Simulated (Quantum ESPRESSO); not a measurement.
# CrTe: which magnetic order is lowest, part 3 of 3

Aim: find out which collinear order of CrTe costs least.

Quantum ESPRESSO 7.5; PBE with U = 3.5 eV on Cr d (ortho-atomic projectors); plane waves with GBRV 1.5 PBE potentials, no spin-orbit coupling.

So far, absolute magnetization (μB): step 2 (start 1: ferro ++) 9.02; step 3 (antiferromagnetic, Kohn–Sham states 28, start moments [3.0 …) 8.53.

### 6. Run 5, typed as antiferro q=(0,1/2,0) +−+−

This order needs a doubled cell of 8 atoms.

Input file pw.in:

```
&CONTROL
  calculation = 'scf'
  prefix = 'pwscf'
  outdir = './tmp'
  pseudo_dir = './pseudo'
  disk_io = 'nowf'
/
&SYSTEM
  ibrav = 0
  celldm(1) = 8
  nat = 8
  ntyp = 3
  ecutwfc = 40
  ecutrho = 280
  nbnd = 52
  occupations = 'smearing'
  smearing = 'fd'
  degauss = 0.00367493
  nspin = 2
  starting_magnetization(1) = 0.2143
  starting_magnetization(2) = -0.2143
  starting_magnetization(3) = 0
/
&ELECTRONS
  conv_thr = 1.6d-08
  electron_maxstep = 150
  mixing_beta = 0.3
/
ATOMIC_SPECIES
Cr1    51.9961 cr_pbe_v1.5.uspp.F.UPF
Cr2    51.9961 cr_pbe_v1.5.uspp.F.UPF
Te    127.6000 te_pbe_v1.uspp.F.UPF
CELL_PARAMETERS alat
   0.9403749627669    0.0000000000000    0.0000000000000
  -0.9403749627669    1.6287772136941    0.0000000000000
   0.0000000000000    0.0000000000000    1.4671361200063
ATOMIC_POSITIONS crystal
Cr1     0.0000000000    0.0000000000    0.0000000000
Cr2     0.0000000000    0.5000000000    0.0000000000
Cr1     0.0000000000    0.0000000000    0.5000000000
Cr2     0.0000000000    0.5000000000    0.5000000000
Te      0.3333333333    0.3333333334    0.2500000000
Te      0.3333333333    0.8333333333    0.2500000000
Te      0.6666666667    0.1666666666    0.7500000000
Te      0.6666666667    0.6666666666    0.7500000000
K_POINTS automatic
8 4 4 0 0 0
HUBBARD {ortho-atomic}
U Cr1-3d 3.5000
U Cr2-3d 3.5000
```

Run with:

```console
$ OMP_NUM_THREADS=1 mpirun -n 4 pw.x -nk 4 -in pw.in > pw.out
```

Output:

```text
     [... lines left out ...]
Program PWSCF v.7.5 starts
     [... lines left out ...]
     number of atoms/cell      =            8
     [... lines left out ...]
     number of electrons       =        80.00
     number of Kohn-Sham states=           52
     kinetic-energy cutoff     =      40.0000  Ry
     charge density cutoff     =     280.0000  Ry
     scf convergence threshold =      1.6E-08
     [... lines left out ...]
      8 Sym. Ops., with inversion, found ( 4 have fractional translation)
     [... lines left out ...]
     number of k points=    39  Fermi-Dirac smearing, width (Ry)=  0.0037
     [... lines left out ...]
     iteration # 16     ecut=    40.00 Ry     beta= 0.30
     [... lines left out ...]
     Magnetic moment per site  (integrated on atomic sphere of radius R)
     atom   1 (R=0.270)  charge= 12.6290  magn=  3.8100
     atom   2 (R=0.270)  charge= 12.6290  magn= -3.8099
     atom   3 (R=0.270)  charge= 12.6290  magn=  3.8100
     atom   4 (R=0.270)  charge= 12.6290  magn= -3.8099
     atom   5 (R=0.270)  charge=  3.4539  magn=  0.0372
     atom   6 (R=0.270)  charge=  3.4539  magn= -0.0372
     atom   7 (R=0.270)  charge=  3.4539  magn= -0.0372
     atom   8 (R=0.270)  charge=  3.4539  magn=  0.0372
     [... lines left out ...]
     Tr[ns(  1)] (up, down, total) =   4.39477  0.26657  4.66133
     [... lines left out ...]
     Tr[ns(  2)] (up, down, total) =   0.26657  4.39471  4.66128
     [... lines left out ...]
     Tr[ns(  3)] (up, down, total) =   4.39477  0.26657  4.66133
     [... lines left out ...]
     Tr[ns(  4)] (up, down, total) =   0.26657  4.39471  4.66128
     [... lines left out ...]
     the Fermi energy is    11.0528 ev
!    total energy              =    -807.49376190 Ry
     estimated scf accuracy    <          9.6E-09 Ry
     smearing contrib. (-TS)   =      -0.00274170 Ry
     [... lines left out ...]
     total magnetization       =     0.00 Bohr mag/cell
     absolute magnetization    =    17.18 Bohr mag/cell
     convergence has been achieved in  16 iterations
```

The job ended after 2 min (4 MPI ranks of Intel Xeon Platinum 8488C (Sapphire Rapids), shared host; peak memory 1.3 GiB).

Numbers from this step:

```
smearing term TS       : 0.03730 eV
magnetization          : 0 μB
absolute magnetization : 17.18 μB
final state            : antiferromagnetic
largest moment         : 3.810 μB
```

### 7. Run 6, typed as no spin polarisation

Input file pw.in:

```
&CONTROL
  calculation = 'scf'
  prefix = 'pwscf'
  outdir = './tmp'
  pseudo_dir = './pseudo'
  disk_io = 'nowf'
/
&SYSTEM
  ibrav = 0
  celldm(1) = 8
  nat = 4
  ntyp = 2
  ecutwfc = 40
  ecutrho = 280
  nbnd = 28
  occupations = 'smearing'
  smearing = 'fd'
  degauss = 0.00367493
/
&ELECTRONS
  conv_thr = 8d-09
  electron_maxstep = 150
  mixing_beta = 0.3
/
ATOMIC_SPECIES
Cr     51.9961 cr_pbe_v1.5.uspp.F.UPF
Te    127.6000 te_pbe_v1.uspp.F.UPF
CELL_PARAMETERS alat
   0.9403749627669    0.0000000000000    0.0000000000000
  -0.4701874813834    0.8143886068470    0.0000000000000
   0.0000000000000    0.0000000000000    1.4671361200063
ATOMIC_POSITIONS crystal
Cr      0.0000000000    0.0000000000    0.0000000000
Cr      0.0000000000    0.0000000000    0.5000000000
Te      0.3333333333    0.6666666667    0.2500000000
Te      0.6666666667    0.3333333333    0.7500000000
K_POINTS automatic
8 8 4 0 0 0
HUBBARD {ortho-atomic}
U Cr-3d 3.5000
```

Output:

```text
     [... lines left out ...]
Program PWSCF v.7.5 starts
     [... lines left out ...]
     number of atoms/cell      =            4
     [... lines left out ...]
     number of electrons       =        40.00
     number of Kohn-Sham states=           28
     kinetic-energy cutoff     =      40.0000  Ry
     charge density cutoff     =     280.0000  Ry
     scf convergence threshold =      8.0E-09
     [... lines left out ...]
     24 Sym. Ops., with inversion, found (12 have fractional translation)
     [... lines left out ...]
     number of k points=    30  Fermi-Dirac smearing, width (Ry)=  0.0037
     [... lines left out ...]
     iteration #150     ecut=    40.00 Ry     beta= 0.30
     [... lines left out ...]
     estimated scf accuracy    <       0.00061861 Ry
     [... lines left out ...]
     convergence NOT achieved after 150 iterations: stopping
[key lines of the parts left out:]
total energy              =    -403.23862012 Ry
```

Run time: 97 s. Hardware: 4 MPI ranks; peak memory 0.47 GiB.

Residual by cycle:

cycle, log10 residual and a bar from the least value:
```
        1        1.7 ##############################
       15       -2.1 ####
       28       -2.6 
       42       -2.1 ####
       55       -2.2 ###
       69       -2.6 
       82       -2.2 ###
       96       -1.7 ######
      109       -1.1 ###########
      123       -1.0 ###########
      136       -0.6 ##############
      150       -2.1 ####
```

The run stopped without converging, so none of its numbers is a property of the system.

After 150 cycles the residual stands at 0.0084, against 0.0026 at cycle 76 and a least value of 0.0018. The cap of 150 cycles in the input ended the loop.

### 8. Energies of the orders

An order is kept where moments of 0.15 μB or more survive with the typed signs; meshes match where a doubled cell samples the same k points as the first cell.

Orders:

```tsv
start	final state	typed order kept	energy over the lowest (meV a seeded atom)	largest site moment (μB)	net moment (μB a cell of the first run)	mesh matched	CPU time (s)
ferro ++	ferromagnetic	yes	0	3.88	8	yes	83.34
antiferro +-	antiferromagnetic	yes	250.5	3.812	0	yes	103.4
antiferro q=(0,0,1/2) +-+-	antiferromagnetic	yes	122.5	3.845	0	yes	268.3
antiferro q=(0,1/2,0) +--+	antiferromagnetic	yes	119.2	3.823	0	yes	504.9
antiferro q=(0,1/2,0) +-+-	antiferromagnetic	yes	182.3	3.81	0	yes	468.6
```

### 9. Occupations of the corrected shells in the lowest state

Occupations of the Hubbard shells:

```tsv
block	type	shell	spin	electrons	occupation numbers
1	Cr	3d	up	4.434	0.787 0.787 0.949 0.955 0.955
1	Cr	3d	down	0.2386	0.018 0.018 0.024 0.090 0.090
2	Cr	3d	up	4.434	0.787 0.787 0.949 0.955 0.955
2	Cr	3d	down	0.2386	0.018 0.018 0.024 0.090 0.090
```

### 10. Results

```
lowest state found      : ferromagnetic (from ferro ++)
largest site moment     : 3.88 μB
next state with moments : antiferromagnetic, 119 meV a seeded atom higher
```

In words: This is the lowest of 5 collinear or spinless starts, no proof of the ground state. 1 further start did not converge. Degenerate orbitals of a corrected shell are partly filled. Whether a state of lower symmetry lies under this one was not tested; under a U it often does.

[Logs and program files are shortened in this print: banners, set-up blocks, solver, clock and traceback lines can be left out without a mark of their own.]

[Logs are printed without paths, hosts, clocks, repeated set-up lines and the standing remarks that a program may print on its own settings, such as how far it seeks lower states.]

[Hosts, paths, dates, database ids (printed as entryN), source tags and the programs' standing remarks are cut or masked in the printed files.]

[Where a cell is said to come from a database of computed structures, the database is the Materials Project.]
